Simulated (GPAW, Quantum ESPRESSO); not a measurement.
# Near-edge structure at the Be K edge of Be (Im-3m), part 4 of 4

Aim: the Be K edge of Be (Im-3m) by two routes, a Lanczos recursion (XSpectra) and a sum over empty bands (GPAW), to see which features are robust.

Quantum ESPRESSO 7.5 and GPAW 26.7.0; core-hole supercells, plane-wave PAW LDA.

So far. Step 10 (Ground state of the crystal (GPAW)): The mesh shows no gap, so the system is treated as a metal and the core electron is put at the Fermi level (neutral cell). Step 11 (Spectrum without a core hole, Be atom 1 (GPAW)): Main maxima below 24 eV (height): 1.4 eV (0.71), 4.9 eV (0.88), 6.4 eV (0.92), 11.7 eV (1.36) and 15.6 eV (1.80). 

This is not the structure that Be takes at ambient pressure and room temperature (hexagonal, No. 194); it is a model or a phase of other conditions.

## 13. Spectrum with XCH, Be atom 1 (GPAW)

Level of this step: X-ray absorption from dipole matrix elements to empty bands, plane-wave PAW LDA (GPAW).

The holes are 6.5 Å apart. The excited electron is kept in the cell, where it fills the lowest empty states and screens the hole. After the field has converged, empty bands are computed with the density fixed and the dipole matrix elements are summed.

xas.py

```python
import numpy as np
from ase import Atoms
from ase.parallel import parprint, paropen
from gpaw import GPAW, PW, FermiDirac, Mixer, MixerDif, setup_paths
from gpaw.test import gen
setup_paths.insert(0, '.')
gen('Be', name='fch1s', xcname='LDA', corehole=(1, 0, 1), write_xml=True)
from gpaw.mpi import world
world.barrier()

atoms = Atoms('Be27',
    cell=[[-3.75936285, 3.75936285, 3.75936285],
     [3.75936285, -3.75936285, 3.75936285],
     [3.75936285, 3.75936285, -3.75936285]],
    scaled_positions=[[0, 0, 0],
     [0, 0, 0.33333333],
     [0, 0.33333333, 0],
     [0.33333333, 0, 0],
     [0, 0, 0.66666667],
     [0, 0.33333333, 0.33333333],
     [0, 0.66666667, 0],
     [0.33333333, 0, 0.33333333],
     [0.33333333, 0.33333333, 0],
     [0.66666667, 0, 0],
     [0, 0.33333333, 0.66666667],
     [0, 0.66666667, 0.33333333],
     [0.33333333, 0, 0.66666667],
     [0.33333333, 0.33333333, 0.33333333],
     [0.33333333, 0.66666667, 0],
     [0.66666667, 0, 0.33333333],
     [0.66666667, 0.33333333, 0],
     [0, 0.66666667, 0.66666667],
     [0.33333333, 0.33333333, 0.66666667],
     [0.33333333, 0.66666667, 0.33333333],
     [0.66666667, 0, 0.66666667],
     [0.66666667, 0.33333333, 0.33333333],
     [0.66666667, 0.66666667, 0],
     [0.33333333, 0.66666667, 0.66666667],
     [0.66666667, 0.33333333, 0.66666667],
     [0.66666667, 0.66666667, 0.33333333],
     [0.66666667, 0.66666667, 0.66666667]],
    pbc=True)
atoms.calc = calc = GPAW(legacy_gpaw=True, mode=PW(500, force_complex_dtype=True), xc='LDA', setups={0: 'fch1s'},
    kpts={'size': (5, 5, 5), 'gamma': True}, occupations=FermiDirac(0.1),
    charge=-1, mixer=Mixer(0.1, 5, 50), maxiter=150,
    convergence={'density': 0.0001, 'eigenstates': 1e-6}, txt='scf.txt')
energy = atoms.get_potential_energy() + calc.get_reference_energy()
ef = calc.get_fermi_level()
out = dict(energy=energy, fermi=ef, forces=atoms.get_forces().tolist())
parprint(f'all-electron energy {energy:.4f} eV, Fermi level {ef:.4f} eV')
ev = np.array([[calc.get_eigenvalues(k, s) for k in range(len(calc.get_ibz_k_points()))] for s in range(calc.get_number_of_spins())])
out['homo'], out['lumo'], out['counts'] = ev[ev < ef].max(), ev[ev > ef].min(), sorted(set((ev < ef).sum((0, 2)).tolist()))
out['filled'] = (ev[:, 0] < ef).sum(1).tolist()

from ase.units import Ha
from gpaw.xas import dipole_matrix_elements
nb = int(calc.get_number_of_electrons() / 2) + 129
top, nb = nb, nb + 8 + nb // 12
nscf = calc.fixed_density(kpts={'size': (6, 6, 6), 'gamma': True}, nbands=nb,
    convergence={'bands': top, 'eigenstates': 5e-3}, maxiter=60, txt='nscf.txt')
cell = atoms.cell.array
ops = [cell.T @ U.T @ np.linalg.inv(cell.T) for U in nscf.wfs.kd.symmetry.op_scc]
E = np.arange(-6, 34, 0.1)
fwhm = np.interp(E, [4, 25], [0.9, 3.5])
Y, X, zero, highest = 0, 0, 1e9, 1e9
for spin in range(nscf.get_number_of_spins()):
    wfs = nscf.wfs
    mine = wfs.bd.get_slice()  # this rank's bands
    A = dipole_matrix_elements(wfs.setups[0])
    eps = np.zeros((wfs.kd.nibzkpts, nb))
    d = np.zeros((3, A.shape[1], wfs.kd.nibzkpts, nb), complex)
    for kpt in wfs.kpt_u:
        if kpt.s == spin and 0 in kpt.P_ani:
            eps[kpt.k, mine] = kpt.eps_n * Ha
            d[:, :, kpt.k, mine] = (kpt.weight * wfs.nspins / 2) ** 0.5 * np.inner(A, kpt.P_ani[0])
    world.sum(eps)
    world.sum(d)
    T = np.einsum('amkn,bmkn->abkn', d, d.conj()).real
    T = sum(np.einsum('ai,ijkn,bj->abkn', R, T, R) for R in ops) / len(ops)
    empty = eps > ef
    zero, highest = min(zero, eps[empty].min()), min(highest, eps[:, top - 1].min())
    lines = [(eps, T, empty)] if spin == 0 else lines + [(eps, T, empty)]
for eps, T, empty in lines:
    f = np.einsum('aakn->akn', T).reshape(3, -1)
    x = eps.ravel() - zero
    w = np.interp(x, E, fwhm) / 2.35482
    g = np.exp(-0.5 * ((E[:, None] - x) / w) ** 2) / (w * (2 * np.pi) ** 0.5)
    Y = Y + (f * empty.ravel()) @ g.T
    X = X + (f * ~empty.ravel()) @ g.T
out.update(E=E.round(2).tolist(), xas=Y.tolist(), xes=X.tolist(), zero=zero, valid=highest - zero, nk=len(eps), nb=nb)
for i in range(0, len(E), 10):
    parprint(f'{E[i]:7.2f}', *(f'{v:10.3e}' for v in Y[:, i]))
import json
with paropen('out.json', 'w') as f:
    json.dump(out, f)
```

Run with:

```sh
$ OMP_NUM_THREADS=1 mpirun -n 8 gpaw python xas.py
```

Numbers of over 12 decimals in the logs are rounded to 6 here.

The program printed:

```text
Input parameters:
  charge: -1
  convergence: {density: 0.0001,
                eigenstates: 1e-06}
  kpts: {gamma: True,
         size: (5, 5, 5)}
  maxiter: 150
  mixer: {backend: pulay,
          beta: 0.1,
          method: separate,
          nmaxold: 5,
          weight: 50}
  mode: {ecut: 500.0,
         force_complex_dtype: True,
         name: pw}
  occupations: {fixmagmom: False,
                name: fermi-dirac,
                width: 0.1}
  setups: {0: fch1s}

Initialize ...

[... PAW data sets ...]

Reference energy: -10489.357270  # eV

Spin-paired calculation

[... convergence settings ...]
Symmetries present (total): 48
  [... symmetry matrices ...]

125 k-points: 5 x 5 x 5 Monkhorst-Pack grid
10 k-points in the irreducible part of the Brillouin zone
       k-points in crystal coordinates                weights
   0:     0.00000000    0.00000000    0.00000000          1/125
   1:     0.20000000    0.00000000    0.00000000         12/125
   2:     0.20000000    0.20000000   -0.20000000          6/125
   3:     0.40000000    0.00000000   -0.20000000         24/125
   4:     0.40000000    0.00000000    0.00000000         12/125
   5:     0.40000000    0.20000000   -0.20000000         24/125
   6:     0.40000000    0.20000000    0.20000000          8/125
   7:     0.40000000    0.40000000   -0.40000000          6/125
   8:     0.40000000    0.40000000    0.20000000         24/125
   9:     0.40000000    0.40000000    0.40000000          8/125

Wave functions: Plane wave expansion
  Cutoff energy: 500.000 eV
  Number of coefficients (min, max): 5389, 5425
  Pulay-stress correction: 0.000000 eV/Ang^3 (de/decut=0.000000)
  Using FFTW library
  Wavefunction extrapolation:
    Improved wavefunction reuse through dual PAW basis

Occupation numbers: Fermi-Dirac:
  width: 0.1000  # eV

Eigensolver
   Davidson(niter=2)

Densities:
  Coarse grid: 35*35*35 grid
  Fine grid: 70*70*70 grid
  Total Charge: 0.000000

Density mixing:
  Method: separate
  Backend: pulay
  Linear mixing parameter: 0.1
  old densities: 5
  Width of damping distribution: 1.1
  Damping of long wavelength oscillations: 50

[... Hamiltonian set-up ...]
Number of atoms: 27
Number of atomic orbitals: 108
Number of bands in calculation: 37
Number of valence electrons: 55
Bands to converge: occupied

... initialized

Initializing position-dependent things.

Density initialized from atomic densities
Creating initial wave functions:
  37 bands from LCAO basis set

            Be Be Be
          Be    Be    Be
              Be Be Be
               Be Be Be
            Be  BeBBe Be Be
                 Be Be Be
               Be    Be    Be
                  Be  Be Be

Atomic positions and initial magnetic moments

Positions:
   0 Be     0.000000    0.000000    0.000000    ( 0.0000,  0.0000,  0.0000)
   1 Be     1.253121    1.253121   -1.253121    ( 0.0000,  0.0000,  0.0000)
   2 Be     1.253121   -1.253121    1.253121    ( 0.0000,  0.0000,  0.0000)
   3 Be    -1.253121    1.253121    1.253121    ( 0.0000,  0.0000,  0.0000)
   4 Be     2.506242    2.506242   -2.506242    ( 0.0000,  0.0000,  0.0000)
   5 Be     2.506242    0.000000   -0.000000    ( 0.0000,  0.0000,  0.0000)
   6 Be     2.506242   -2.506242    2.506242    ( 0.0000,  0.0000,  0.0000)
[...]
24 Be     1.253121    3.759363    1.253121    ( 0.0000,  0.0000,  0.0000)
  25 Be     1.253121    1.253121    3.759363    ( 0.0000,  0.0000,  0.0000)
  26 Be     2.506242    2.506242    2.506242    ( 0.0000,  0.0000,  0.0000)

Unit cell:
           periodic     x           y           z      points  spacing
  1. axis:    yes   -3.759363    3.759363    3.759363    35     0.1519
  2. axis:    yes    3.759363   -3.759363    3.759363    35     0.1519
  3. axis:    yes    3.759363    3.759363   -3.759363    35     0.1519

  Lengths:   6.511407   6.511407   6.511407
  Angles:  109.471221 109.471221 109.471221

Effective grid spacing dv^(1/3) = 0.1705

iter:   1  -127.159639
iter:   2  -123.115893   -1.12  -0.97
iter:   3  -121.694312   -1.08  -1.21
iter:   4  -121.907133   -2.38  -1.67
iter:   5  -122.019817   -2.93  -1.90
iter:   6  -122.038403   -2.66  -2.10
iter:   7  -122.010284   -3.11  -2.03
iter:   8  -122.010885   -3.73  -2.92
iter:   9  -122.010200c  -4.27  -2.75
iter:  10  -122.010037c  -5.97  -3.25
iter:  11  -122.010020c  -6.27c -3.68
iter:  12  -122.010054c  -6.24c -3.81
iter:  13  -122.010036c  -7.02c -3.83
iter:  14  -122.010022c  -6.80c -4.28c

Converged after 14 iterations.

Dipole moment: (0.000000, -0.000000, -0.000000) |e|*Ang

Energy contributions relative to reference atoms: (reference = -10489.357270)

Kinetic:        +95.035348
Potential:      -44.757920
External:        +0.000000
XC:            -170.542383
Entropy (-ST):   -0.177203
Local:           -1.656466
SIC:             +0.000000
--------------------------
Free energy:   -122.098624
Extrapolated:  -122.010022

Showing only first 2 kpts
 Kpt  Band  Eigenvalues  Occupancy
  0    25      6.89999    2.00000
  0    26      6.89999    2.00000
  0    27      6.91244    2.00000
  0    28      6.91244    2.00000

  1    25      5.92070    2.00000
  1    26      6.08281    2.00000
  1    27      7.72806    1.99099
[...]
Fermi level: 8.26790

No gap
No difference between direct/indirect transitions

Forces in eV/Ang:
  0 Be    0.00000    0.00000   -0.00000
  1 Be   -0.31490   -0.31490    0.31490
  2 Be   -0.31490    0.31490   -0.31490
  3 Be    0.31490   -0.31490   -0.31490
  4 Be    0.31490    0.31490   -0.31490
  5 Be    0.14111    0.00000   -0.00000
  6 Be    0.31490   -0.31490    0.31490
[...]
24 Be   -0.01746    0.00000   -0.01746
 25 Be   -0.01746   -0.01746   -0.00000
 26 Be    0.31490    0.31490    0.31490
Scalar-relativistic atomic LDA calculation for Be (Beryllium, Z=4)
Core hole in 1s state (1s occupation: 1.0)
300 radial gridpoints.
|------------------------------------------------|
|------------------------------------------------|
[... the atom generator's iteration count ...]

Energy contributions:
-------------------------
Kinetic:       +9.701966
XC:            -1.472815
Potential:    -18.021290
-------------------------
Total:         -9.792139

state      eigenvalue         ekin         rmax
-----------------------------------------------
1s^1.0 :    -5.492520     7.494738        0.256
2s^2.0 :    -0.657310     1.103614        1.598
2p^0.0 :    -0.520184     1.009887        1.393
-----------------------------------------------
(units: Bohr and Hartree)

Generating PAW setup
Kinetic energy of the core from tauc = 7.496378
Cutoffs:
rc(s)=1.500
rc(p)=1.500
rc(d)=1.500
rc(vbar)=1.350
rc(comp)=1.500
rc(nct)=1.500

Kinetic energy of the core states: 7.494738
Charge: 1.0
Core electrons: 1.0
Valence electrons: 2.0
Pseudo-core charge: 0.042972
Shape function alpha=4.444
Pseudo-electron charge 2.094167
state    eigenvalue         norm
--------------------------------
2s(2) :    -0.657310     1.025597
*s    :     0.342690
2p(0) :    -0.520184     0.946535
*p    :     0.479816
*d    :     0.000000
--------------------------------

Diagonalizing with gridspacing h=0.050

state   all-electron     PAW
-------------------------------
2s:      -0.657310    -0.657497
2p:      -0.520184    -0.520683
*d:                   -0.085123
*f:                   -0.016603
-------------------------------
all-electron energy -10611.3673 eV, Fermi level 8.2679 eV
[...]
31.00  4.757e-04  4.757e-04  4.757e-04
  32.00  4.466e-04  4.466e-04  4.466e-04
  33.00  3.984e-04  3.984e-04  3.984e-04
```

Hardware: 8 MPI ranks of Intel Xeon 6975P-C (Granite Rapids), shared host.

The Be K spectrum, Be atom 1, excited-electron core hole (neutral cell) (energy from the lowest empty level; intensity scaled to a mean of 1 over the first 20 eV):

```csv
E (eV),intensity
-2.0,0.00
-1.0,0.01
0.0,0.73
1.0,1.16
2.0,0.84
3.0,0.97
4.0,1.46
5.0,1.51
6.0,1.15
7.0,1.07
8.0,1.17
9.0,1.20
10.0,1.47
11.0,1.59
12.0,1.17
13.0,0.91
14.0,0.97
15.0,1.00
16.0,0.76
17.0,0.47
18.0,0.29
19.0,0.20
20.0,0.17
21.0,0.20
22.0,0.26
23.0,0.34
24.0,0.45
25.0,0.55
26.0,0.60
```

Main maxima below 24 eV (height): 0.6 eV (1.29), 4.6 eV (1.62), 10.7 eV (1.63) and 14.6 eV (1.02). 

The total-energy difference is 115.12 eV. With the free-atom term of -4.44 eV for this edge, the photon energy is 110.68 eV.

## 14. The two programs side by side

The line shapes differ (Lorentzian half width 0.4 eV up to 4 eV, rising linearly to 1.75 eV at 25 eV (not a setting of the program: the run's 0.4 eV curve was folded afterwards with a further Lorentzian above 4 eV), against Gaussian full width 0.9 eV up to 4 eV, rising linearly to 3.5 eV at 25 eV), so both get a further Gaussian of 1.5 eV full width before they are compared; the Lorentzian tails remain.

```csv
E (eV),XSpectra,GPAW
-2.00,0.10,0.01
-1.25,0.19,0.07
-0.50,0.43,0.36
0.25,0.78,0.84
1.00,0.96,1.04
1.75,0.95,0.94
2.50,0.98,0.91
3.25,1.16,1.12
4.00,1.37,1.38
4.75,1.42,1.46
5.50,1.30,1.31
6.25,1.19,1.15
7.00,1.16,1.10
7.75,1.18,1.14
8.50,1.21,1.20
9.25,1.27,1.29
10.00,1.36,1.44
10.75,1.38,1.51
11.50,1.27,1.37
12.25,1.10,1.12
13.00,1.00,0.97
13.75,0.96,0.96
14.50,0.94,0.97
15.25,0.86,0.91
16.00,0.73,0.75
16.75,0.59,0.55
17.50,0.48,0.39
18.25,0.40,0.27
19.00,0.35,0.21
19.75,0.33,0.18
20.50,0.33,0.19
21.25,0.36,0.22
22.00,0.39,0.26
22.75,0.44,0.32
23.50,0.49,0.40
24.25,0.54,0.47
25.00,0.59,0.54
25.75,0.61,0.57
```

```csv
,XSpectra,GPAW
k mesh of the spectrum,6×6×6,6×6×6
cutoff (eV),544,500
"highest intensity below 16 eV after the common broadening, eV (height)",4.6 (1.42),10.6 (1.51)
"zero, corrected photon energy (eV)",110.6,110.7
"core time, hole field and spectrum",16 min,–
```

## 15. With and without the hole

XSpectra's curves. Both curves are counted from their own zero, so only the shift of weight within the empty states shows.

| E (eV) | no hole | XCH |
| --- | --- | --- |
| -2.0 | 0.03 | 0.07 |
| -1.0 | 0.06 | 0.15 |
| 0.0 | 0.21 | 0.67 |
| 1.0 | 0.50 | 0.97 |
| 2.0 | 0.51 | 0.86 |
| 3.0 | 0.55 | 1.01 |
| 4.0 | 0.66 | 1.33 |
| 5.0 | 0.66 | 1.39 |
| 6.0 | 0.83 | 1.18 |
| 7.0 | 0.91 | 1.11 |
| 8.0 | 0.82 | 1.22 |
| 9.0 | 0.88 | 1.17 |
| 10.0 | 1.10 | 1.43 |
| 11.0 | 1.13 | 1.71 |
| 12.0 | 1.43 | 1.10 |
| 13.0 | 1.34 | 0.89 |
| 14.0 | 1.27 | 1.11 |
| 15.0 | 1.87 | 1.16 |
| 16.0 | 2.06 | 0.74 |
| 17.0 | 1.65 | 0.51 |
| 18.0 | 0.95 | 0.32 |
| 19.0 | 0.54 | 0.25 |
| 20.0 | 0.40 | 0.21 |
| 21.0 | 0.34 | 0.28 |
| 22.0 | 0.36 | 0.31 |
| 23.0 | 0.44 | 0.42 |
| 24.0 | 0.49 | 0.57 |
| 25.0 | 0.68 | 0.85 |
| 26.0 | 0.94 | 0.74 |
| 27.0 | 1.00 | 0.70 |
| 28.0 | 0.81 | 0.59 |
| 29.0 | 0.90 | 0.56 |
| 30.0 | 0.85 | 0.52 |
| 31.0 | 0.82 | 0.56 |
| 32.0 | 0.78 | 0.54 |

With each curve scaled to its own mean, the area from −2 to 6 eV with the hole is 7.0 against 3.6, and the centre of weight from −1 to 20 eV moves by -2.8 eV: the hole pulls the absorber's empty states down.

## 16. Outcome

* absorber and edge: Be K, atom 1 of the ground-state input (counted from 1)
* surroundings: 8 Be at 2.17 Å and 6 Be at 2.51 Å (cube and octahedron, as in bcc, site symmetry m-3m)
* highest intensity below 16 eV (XSpectra, narrow line): 10.8 eV above the zero, height 1.79
* photon energy of the zero, with the added terms: 110.6 eV (raw 115.0 eV; LDA puts this hole about 2 eV below PBE, itself good to a few eV)

What this shows: The two programs agree closely: 6 % r.m.s. remains over the first 14 eV after a relative shift of 0.0 eV, and their photon-energy zeros differ by 0.1 eV. In XSpectra the Be K edge of atom 1, with 8 Be at 2.17 Å and 6 Be at 2.51 Å (cube and octahedron, as in bcc, site symmetry m-3m), has its highest intensity of the first 16 eV at 10.8 eV above the zero, near 121 eV in photon energy (LDA puts this hole about 2 eV below PBE, itself good to a few eV), 1.8 times the mean level of the first 20 eV (Lorentzian half width 0.4 eV). In XSpectra: With each curve scaled to its own mean, the area from −2 to 6 eV with the hole is 7.0 against 3.6, and the centre of weight from −1 to 20 eV moves by -2.8 eV: the hole pulls the absorber's empty states down. In GPAW: With each curve scaled to its own mean, the area from −2 to 6 eV with the hole is 7.3 against 4.0, and the centre of weight from −1 to 20 eV moves by -2.5 eV: the hole pulls the absorber's empty states down. 3 further runs of this session are left out of this account as redundant. The structure is a computed Materials Project entry and may be a hypothetical form.

[Banner, clock and machine lines of the logs are left out without a mark of their own.]

[Logs are printed without paths, hosts, clocks, repeated set-up lines and the standing remarks that a program may print on its own settings, such as how far it seeks lower states.]

[Hosts, paths, dates, database ids (printed as entryN), source tags and the programs' standing remarks are cut or masked in the printed files.]

[Lists of maxima count a maximum above −3 eV only where it reaches 4 % of the highest in the window and stands out from its surroundings by 2 % of it (1.5 % where it reaches 55 %); shoulders and weaker maxima are passed over, and of the rest the first, up to two pre-edge ones and the few strongest are named.]
